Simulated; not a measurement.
System: La2O3 (P-3m1), space group P-3m1.

```
La O
1.0
     3.94058    0.00000    0.00000
    -1.97029    3.41264    0.00000
     0.00000    0.00000    6.18802
La O
2 3
Direct
  0.66667 0.33333 0.75263
  0.33333 0.66667 0.24737
  0.66667 0.33333 0.35469
  0.33333 0.66667 0.64531
  0.00000 0.00000 0.00000
```

Level of theory: DFT PBE, scalar-relativistic, plane waves, PAW; PAW set soft_1. Settings: cutoff 420 eV, 6×6×4 k-mesh, fixed occupations, PAW set soft 1. Spin-orbit coupling is left out, which can matter for the heavy elements here.

**Question.** What does the calculation give for the Born charge (rows field, columns displacement)?

Neutrality makes the Born charges add up to zero. The most electronegative element, O, alone carries negative charge. Symmetry leaves 3 kinds of site among the 5 atoms, and equivalent atoms share their principal values. Mean Born charge (rows field, columns displacement): La1 4.08, O3 -2.75, O5 -2.66 e.

Born charge (rows field, columns displacement) (e), principal values of the symmetric part by kind of site:

```
atom  atoms with these values    low  middle   high   mean
 La1                        2   3.82    4.21   4.21   4.08
  O3                        2  -2.87   -2.87  -2.52  -2.75
  O5                        1  -2.69   -2.69  -2.60  -2.66
```

In full for La1:

```
4.21 0.00 0.00
0.00 4.21 0.00
0.00 0.00 3.82
```

The run (DFPT phonons, PBE, La2O3, 5 atoms, k-mesh 6×6×4, cutoff 420 eV) took 1.9 min on 4 threads of Arm Neoverse N1, shared host.

[Logs are printed without paths, hosts, clocks, repeated set-up lines and the standing remarks that a program may print on its own settings, such as how far it seeks lower states.]

[Hosts, paths, dates, database ids (printed as entryN), source tags and the programs' standing remarks are cut or masked in the printed files.]
